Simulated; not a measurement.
**WSeS (model structure): what the settings do to the optical spectrum**

Settings are changed, step by step, from a base run on WSeS (model structure). The structure is a model built here, which may or may not match a known phase.

Program: an electronic-structure code. Level of theory: DFT, PBE, plane-wave PAW, default files, scalar-relativistic, independent-particle optical response without local fields. Results are calculated unless marked as measured.

### 1. The starting structure

The cell holds 3 atoms: 1 W, 1 Se and 1 S. Cell: a = 3.299 Å, b = 3.299 Å, c = 30.264 Å, α = 90.0°, β = 90.0°, γ = 120.0°. The S of the upper face replaced by Se in a single layer of WS2. Vacuum lies along c. The height across the vacuum is the one that the program set for its solve, not the one typed.

Coordinates:

```cif
data_structure
_symmetry_space_group_name_H-M 'P 1'
_symmetry_Int_Tables_number 1
_cell_length_a 3.2990
_cell_length_b 3.2990
_cell_length_c 30.2642
_cell_angle_alpha 90.000
_cell_angle_beta 90.000
_cell_angle_gamma 120.000
_cell_volume 285.26
loop_
_atom_site_label
_atom_site_type_symbol
_atom_site_fract_x
_atom_site_fract_y
_atom_site_fract_z
_atom_site_occupancy
W1 W 0.66667 0.33333 0.31587 1
Se2 Se 0.00000 0.00000 0.36926 1
S3 S 0.00000 0.00000 0.26247 1
```

### 2. Relaxation

The structure was built or cut out here, so it is relaxed before any spectrum is computed.

This step: DFT, PBE, plane-wave PAW, default files, scalar-relativistic, relaxation.

input.yaml reads:

```yaml
crystal:
  lattice:
    - [3.2990472, 0.0, 0.0]
    - [-1.6495236, 2.85705868, 0.0]
    - [0.0, 0.0, 19.11892362]
  atoms:
    - { symbol: W, position: [0.66666667, 0.33333333, 0.5] }
    - { symbol: Se, position: [0.0, 0.0, 0.58452647] }
    - { symbol: S, position: [0.0, 0.0, 0.41547353] }
  periodic: [true, true, false]
kpoints:
  mp_grid: { grid: [9, 9, 1] }
scf:
  occupations: { method: fermi_dirac, width: 0.05 }
hamiltonian:
  xc: pbe
  pseudopotentials: { kind: paw }
output:
  forces: true
  stress: true
relax:
  f_tol: 0.02
  max_steps: 50
  cell: {}
```

Command:

```sh
dft run input.yaml --threads 4 --pin off --max-ram 8192MiB --backend cpu --events-out ev --progress --plain --runs-dir out
```

Numbers of over 12 decimals in the logs are rounded to 6 here.

The program printed:

```text
[...]
F+E_penalty+E_count = -16758.01820626 eV   max|allowed force component| = 7.987e-3 eV/Å   (the final SCF, on the basis selected at the relaxed cell)
  cell:  # Å, volume = 277.1361 Å³
    - [3.251745, 0, 0]
    - [-1.625873, 2.816094, 0]
    - [0, 0, 30.264220]
  atoms:
    - { symbol: W, position: [0.666667, 0.333333, 0.313933] }
    - { symbol: Se, position: [4.934324549294137e-17, -4.7287277120297695e-17, 0.370540] }
    - { symbol: S, position: [4.934324549294137e-17, -4.7287277120297695e-17, 0.263127] }
[key lines of the parts left out:]
SCF converged after 7 iterations
Free energy (F): -16758.018206 eV
Fermi energy:    -4.570284 eV
P = ½ c Tr σ = 0.0312 N/m
```

Elapsed: 12 s, on 4 threads of Intel Xeon Platinum 8375C at 2.90GHz (Ice Lake), shared host; peak memory 0.65 GiB; 42 s of CPU time.

With the open boundary the program solves in a cell lengthened to 30.3 Å along the normal; volumes below are of that cell.

Relaxation path:

```
step  energy less that of the first step (eV)  largest force component (eV/Å)  volume (Å³)
   1                                   0.0000                          2.4922       285.26
   2                                  -0.0762                          1.6429       274.92
   3                                  -0.1278                          0.0886       278.02
   4                                  -0.1284                          0.0272       277.38
   5                                  -0.1284                          0.0081       277.14
  6*                                  -0.1281                          0.0080       277.14
```

Relaxation steps marked * repeat the geometry before them on a plane-wave basis chosen anew for their cell, so energy and pressure can jump there.

Forces are held to the 6 operations that the run works with; a distortion that breaks them can't arise in this run.

```
cell as run  before  after  change
      a (Å)   3.299  3.252  -1.4 %
      b (Å)   3.299  3.252  -1.4 %
```

The atoms that moved most (Å, along periodic axes as changes of fractional coordinates times the final cell, across vacuum about the mean position):

```
atom     dx     dy      dz  length
  W1  0.000  0.000  -0.059   0.059
 Se2  0.000  0.000   0.039   0.039
  S3  0.000  0.000   0.020   0.020
```

The relaxed structure:

```xyz
3
Lattice="3.2517 0.0000 0.0000 -1.6259 2.8161 0.0000 0.0000 0.0000 30.2642" Properties=species:S:1:pos:R:3
W     1.6259    0.9387    9.5009
Se    0.0000    0.0000   11.2141
S     0.0000    0.0000    7.9633
```

The relaxation ends with a largest force component of 0.0080 eV/Å.

### 3. Spectrum

The spectrum is a sum over vertical transitions between filled and empty bands at the fixed density, so many empty bands are needed.

This step: DFT, PBE, plane-wave PAW, default files, scalar-relativistic, independent-particle optical response without local fields.

input.yaml reads:

```yaml
crystal:
  lattice:
    - [3.2517451307, 0.0, 0.0]
    - [-1.6258725654, 2.8160938898, 0.0]
    - [0.0, 0.0, 30.2642204952]
  atoms:
    - { symbol: W, position: [0.6666666667, 0.3333333333, 0.3139329017] }
    - { symbol: Se, position: [0.0, 0.0, 0.3705404012] }
    - { symbol: S, position: [0.0, 0.0, 0.2631270305] }
  periodic: [true, true, false]
kpoints:
  mp_grid: { grid: [9, 9, 1] }
scf:
  occupations: { method: fixed }
hamiltonian:
  xc: pbe
  pseudopotentials: { kind: paw }
output:
  optics:
    e_range: [0, 20]
    de: 0.05
    sigma: 0.15
    nscf_kmesh: { grid: [18, 18, 1] }
    bands: { spectra_wanted_up_to: 20 }
```

The program printed:

```text
[...]
Crystal: 3 atoms, lattice volume = 277.136 Å³
Basis set: ecut = 420 eV, 5525 PW (Γ)
Bands: 22, of which v1, the nominal top of the filled ones, is band 18 counted from 1 (17 counted from 0)
[...]
k-points: 12 of 81 (time reversal used)
[...]
SCF 1 converged in 12 iterations: F = -16758.018195 eV  dr2 = 2.20e-12
[...]
SCF converged after 12 iterations
Free energy (F): -16758.018195 eV
[...]
Fermi energy:    -5.423079 eV
[...]
(head of the table of spectra)
# eps_inf(xx yy zz) = 3.968738 3.968738 2.566729
# eps_inf_bands = all
# eps_inf_summed_bands(xx yy zz) = 3.960641 3.960641 2.559131
# eps_inf_completed(xx yy zz) = 3.968738 3.968738 2.566729
# k_sum = mesh_cells
# eps2_relative_error = 0.0007
# eps_inf_relative_error = 0.0039
# f_sum_n_eff(xx yy zz) = 23.478267 23.478267 23.588907 of n_electrons = 36.000000
# f_sum_n_eff_momentum_only(xx yy zz) = 22.122934 22.122934 22.205612
# n_bands = 101
# n_bands_set_by = photon_energy
# valid_up_to_ev = 27.842592
# evaluated_top_ev = 106.150000
# all_electron_strengths = true
# band_completion = completed
# lanczos_steps = 5
# wanted_up_to_ev = 20.000000
# change_inside_cells = 0.0003 (estimated)
```

It took 56 s on 4 threads; peak memory 1.7 GiB.

This step gave:

```
static polarisability along x                         : 7.150 Å
onset (0.5 % absorbance, or the direct gap if higher) : 1.700 eV
strongest absorbance peak                             : 4.035 eV
peak absorbance                                       : 19.90 %
least direct gap on the mesh                          : 1.700 eV
bands summed                                          : 101
spectra valid up to                                   : 27.84 eV
program's estimate of the k-sum error in Im epsilon   : 0.07 %
electrons in the f-sum                                : 23.48
```

The absorbance of the free sheet, E ∥ x or y has structure finer than the step of the table below, so its rows give means over 0.5 eV, whole bins alone (the curve runs from 0 to 20 eV). Peaks (eV: height): 3.05: 18.8, 4.05: 19.9, 5.35: 17.4, 6.40: 17.9, 7.00: 16.6, 8.20: 11.0, 10.85: 14.7.

Table of absorbance of the free sheet, E ∥ x or y by photon energy; means over each step:

```
photon energy (eV)  absorbance of the free sheet, E ∥ x or y (%)
               1.0                                             0
               1.5                                         0.627
               2.0                                          4.16
               2.5                                          11.8
               3.0                                          17.3
               3.5                                          15.1
               4.0                                          18.3
               4.5                                          16.5
               5.0                                          14.0
               5.5                                          16.5
               6.0                                          15.2
               6.5                                          16.2
               7.0                                          14.7
               7.5                                          8.88
               8.0                                          10.4
               8.5                                          9.20
               9.0                                          9.94
               9.5                                          11.5
              10.0                                          12.2
              10.5                                          13.2
              11.0                                          13.8
              11.5                                          11.7
              12.0                                          10.5
              12.5                                          10.8
              13.0                                          9.45
              13.5                                          7.84
              14.0                                          7.83
              14.5                                          7.36
              15.0                                          6.28
              15.5                                          6.19
              16.0                                          5.56
              16.5                                          4.64
              17.0                                          4.57
              17.5                                          3.73
              18.0                                          3.14
              18.5                                          2.43
              19.0                                          2.15
              19.5                                          2.12
```

### 4. Spin-orbit coupling

Does spin-orbit coupling matter here? It needs spinor wave functions, so it costs several times more.

This step: DFT, PBE, plane-wave PAW, default files, with spin-orbit coupling, independent-particle optical response without local fields.

Edit input.yaml of step 3 so:

```diff
@@ -16,3 +16,6 @@
   xc: pbe
-  pseudopotentials: { kind: paw }
+  pseudopotentials: { kind: paw_fr }
+magnetization:
+  noncollinear: true
+  spin_orbit: true
 output:
```

The program printed:

```text
[...]
Crystal: 3 atoms, lattice volume = 277.136 Å³
Basis set: ecut = 420 eV, 5525 PW (Γ)
Bands: 44, of which v1, the nominal top of the filled ones, is band 36 counted from 1 (35 counted from 0)
[...]
k-points: 12 of 81 (time reversal used)
[...]
SCF 1 converged in 15 iterations: F = -16782.785014 eV  dr2 = 1.71e-12
[...]
SCF converged after 15 iterations
Magnetization: |M| = 0.0000 μB,  M = (+0.0000, +0.0000, +0.0000) μB
[...]
Free energy (F): -16782.785014 eV
[...]
Fermi energy:    -5.187115 eV
[...]
(head of the table of spectra)
# eps_inf(xx yy zz) = 4.007641 4.007641 2.570641
# eps_inf_bands = all
# eps_inf_summed_bands(xx yy zz) = 3.999542 3.999542 2.563029
# eps_inf_completed(xx yy zz) = 4.007641 4.007641 2.570641
# k_sum = mesh_cells
# eps2_relative_error = 0.0004
# eps_inf_relative_error = 0.0039
# f_sum_n_eff(xx yy zz) = 23.471793 23.471793 23.581272 of n_electrons = 36.000000
# f_sum_n_eff_momentum_only(xx yy zz) = 22.166634 22.166634 22.249659
# n_bands = 202
# n_bands_set_by = photon_energy
# valid_up_to_ev = 27.797715
# evaluated_top_ev = 106.000000
# all_electron_strengths = true
# band_completion = completed
# lanczos_steps = 5
# wanted_up_to_ev = 20.000000
# change_inside_cells = 0.0003 (estimated)
```

Elapsed: 6.9 min, on 4 threads; peak memory 3.7 GiB; 22 min of CPU time.

Read-outs, printed or worked out from the files:

- static polarisability along x: 7.243 Å
- onset (0.5 % absorbance, or the direct gap if higher): 1.431 eV
- strongest absorbance peak: 3.923 eV
- peak absorbance: 18.08 %
- least direct gap on the mesh: 1.431 eV
- bands summed: 202
- spectra valid up to: 27.80 eV
- program's estimate of the k-sum error in Im epsilon: 0.04 %
- electrons in the f-sum: 23.47

The absorbance of the free sheet has structure finer than the step of the table below, so its rows give means over 1 eV, whole bins alone (the curve runs from 0 to 20 eV). Peaks (eV: height): base run 3.0: 18.8, 4.0: 19.9, 5.3: 17.4, 6.4: 17.9, 7.0: 16.6, 8.2: 11.0, 10.8: 14.7; spin-orbit coupling 3.1: 17.7, 3.9: 18.0, 5.4: 17.1, 8.1: 11.2, 10.8: 14.1.

The runs together. The absorbance of the free sheet by photon energy; means over each step:

```
photon energy (eV)  base run (%)  spin-orbit coupling (%)
                 1       0.00536                    0.137
                 2          4.32                     5.38
                 3          16.6                     15.5
                 4          17.0                     16.2
                 5          15.2                     15.6
                 6          15.9                     15.6
                 7          13.3                     13.6
                 8          10.0                     10.2
                 9          9.97                     10.1
                10          12.2                     12.4
                11          13.3                     13.1
                12          10.7                     10.7
                13          9.53                     9.50
                14          7.81                     7.77
                15          6.36                     6.49
                16          5.56                     5.52
                17          4.38                     4.40
                18          3.08                     3.10
                19          2.22                     2.24
```

The static polarisability goes from 7.15 to 7.24 Å, the least direct gap goes from 1.70 to 1.43 eV, the onset goes from 1.70 to 1.43 eV and the strongest peak goes from 4.04 to 3.92 eV, at 7.4 times the base run's time.

### 5. Coarser mesh, 9×9×1

A change of the response mesh tests the sum over the zone.

This step: DFT, PBE, plane-wave PAW, default files, scalar-relativistic, independent-particle optical response without local fields.

input.yaml, the sections that differ from step 4:

```yaml
hamiltonian:
  xc: pbe
  pseudopotentials: { kind: paw }
output:
  optics:
    e_range: [0, 20]
    de: 0.05
    sigma: 0.15
    nscf_kmesh: { grid: [9, 9, 1] }
    bands: { spectra_wanted_up_to: 20 }
# crystal, kpoints, scf: as in step 4
# magnetization: removed
```

The program printed:

```text
[...]
Crystal: 3 atoms, lattice volume = 277.136 Å³
Basis set: ecut = 420 eV, 5525 PW (Γ)
Bands: 22, of which v1, the nominal top of the filled ones, is band 18 counted from 1 (17 counted from 0)
[...]
k-points: 12 of 81 (time reversal used)
[...]
SCF 1 converged in 12 iterations: F = -16758.018195 eV  dr2 = 2.20e-12
[...]
SCF converged after 12 iterations
Free energy (F): -16758.018195 eV
[...]
Fermi energy:    -5.423079 eV
[...]
(head of the table of spectra)
# eps_inf(xx yy zz) = 3.968846 3.968846 2.566753
# eps_inf_bands = all
# eps_inf_summed_bands(xx yy zz) = 3.960774 3.960774 2.559150
# eps_inf_completed(xx yy zz) = 3.968846 3.968846 2.566753
# k_sum = mesh_cells
# eps2_relative_error = 0.0007
# eps_inf_relative_error = 0.0039
# f_sum_n_eff(xx yy zz) = 23.480336 23.480336 23.591041 of n_electrons = 36.000000
# f_sum_n_eff_momentum_only(xx yy zz) = 22.121470 22.121470 22.205581
# n_bands = 101
# n_bands_set_by = photon_energy
# valid_up_to_ev = 27.842299
# evaluated_top_ev = 106.500000
# all_electron_strengths = true
# band_completion = completed
# lanczos_steps = 5
# wanted_up_to_ev = 20.000000
# change_inside_cells = 0.0007 (estimated)
```

Run time: 24 s. Hardware: 4 threads; peak memory 1.3 GiB; 93 s of CPU time.

This step gave:

* static polarisability along x: 7.150 Å
* onset (0.5 % absorbance, or the direct gap if higher): 1.700 eV
* strongest absorbance peak: 4.035 eV
* peak absorbance: 19.90 %
* least direct gap on the mesh: 1.700 eV
* bands summed: 101
* spectra valid up to: 27.84 eV
* program's estimate of the k-sum error in Im epsilon: 0.07 %
* electrons in the f-sum: 23.48

The absorbance of the free sheet has structure finer than the step of the table below, so its rows give means over 0.5 eV, whole bins alone (the curve runs from 0 to 20 eV). Peaks (eV: height): base run 3.05: 18.8, 4.05: 19.9, 5.35: 17.4, 6.40: 17.9, 7.00: 16.6, 8.20: 11.0, 10.85: 14.7; coarser mesh, 9×9×1 3.05: 18.8, 4.05: 19.9, 5.35: 17.4, 6.40: 17.9, 7.00: 16.6, 8.20: 11.0, 10.85: 14.7.

The runs together. Table of absorbance of the free sheet by photon energy; means over each step:

```
photon energy (eV)  base run (%)  coarser mesh, 9×9×1 (%)
               1.0             0                        0
               1.5         0.627                    0.627
               2.0          4.16                     4.16
               2.5          11.8                     11.8
               3.0          17.3                     17.3
               3.5          15.1                     15.1
               4.0          18.3                     18.3
               4.5          16.5                     16.5
               5.0          14.0                     14.0
               5.5          16.5                     16.5
               6.0          15.2                     15.2
               6.5          16.2                     16.2
               7.0          14.7                     14.7
               7.5          8.88                     8.88
               8.0          10.4                     10.4
               8.5          9.20                     9.20
               9.0          9.94                     9.94
               9.5          11.5                     11.5
              10.0          12.2                     12.2
              10.5          13.2                     13.2
              11.0          13.8                     13.8
              11.5          11.7                     11.7
              12.0          10.5                     10.5
              12.5          10.8                     10.8
              13.0          9.45                     9.45
              13.5          7.84                     7.84
              14.0          7.83                     7.83
              14.5          7.36                     7.36
              15.0          6.28                     6.28
              15.5          6.19                     6.19
              16.0          5.56                     5.56
              16.5          4.64                     4.64
              17.0          4.57                     4.57
              17.5          3.73                     3.73
              18.0          3.14                     3.13
              18.5          2.43                     2.43
              19.0          2.15                     2.15
              19.5          2.12                     2.12
```

The static polarisability stays at 7.15 Å, the least direct gap stays at 1.70 eV, the onset stays at 1.70 eV and the strongest peak stays at 4.04 eV, in 44 % of the base run's time.

### 6. Runs side by side

Times are for 4 threads of Intel Xeon Platinum 8375C at 2.90GHz (Ice Lake), shared host. Results by setting:

```
no.                  run  onset (0.5 % absorbance, or the direct gap if higher) (eV)  static polarisability along x (Å)  strongest absorbance peak (eV)     time  memory (GiB)
  1             spectrum                                                       1.700                              7.150                           4.035     56 s           1.7
  2  spin-orbit coupling                                                       1.431                              7.243                           3.923  6.9 min           3.7
  3  coarser mesh, 9×9×1                                                       1.700                              7.150                           4.035     24 s           1.3
```

### 7. What came out

- static polarisability along x: 7.15 Å
- onset (0.5 % absorbance, or the direct gap if higher): 1.70 eV
- strongest absorbance peak: 4.04 eV
- peak absorbance: 19.9 %

In words: The static polarisability moves most in “spin-orbit coupling” (+1 %). It changes by under 1 % in “coarser mesh, 9×9×1”. Lines 0.15 eV wide carry a tail of absorption under the direct gap, past the threshold already at 1.57 eV. Across the runs of step 6 the onset (0.5 % absorbance, or the direct gap if higher) runs from 1.43 eV (spin-orbit coupling) to 1.70 eV (spectrum), while the wall time spans a factor of 17. Excitons and phonon-assisted transitions are missing, and so are local fields; PBE gaps are as a rule too small, which pulls the onset down and the polarisability up. In the base run ε includes the program's bounded estimate of what the bands above those summed add. Spin-orbit coupling is left out of the base run although heavy atoms are present. In the base run the cell is 30.3 Å high, and the in-plane polarisability is (ε − 1) times that height over 4π; a run in another cell uses its own height.

[Logs are printed without paths, hosts, clocks, repeated set-up lines and the standing remarks that a program may print on its own settings, such as how far it seeks lower states.]

[Hosts, paths, dates, database ids (printed as entryN), source tags and the programs' standing remarks are cut or masked in the printed files.]
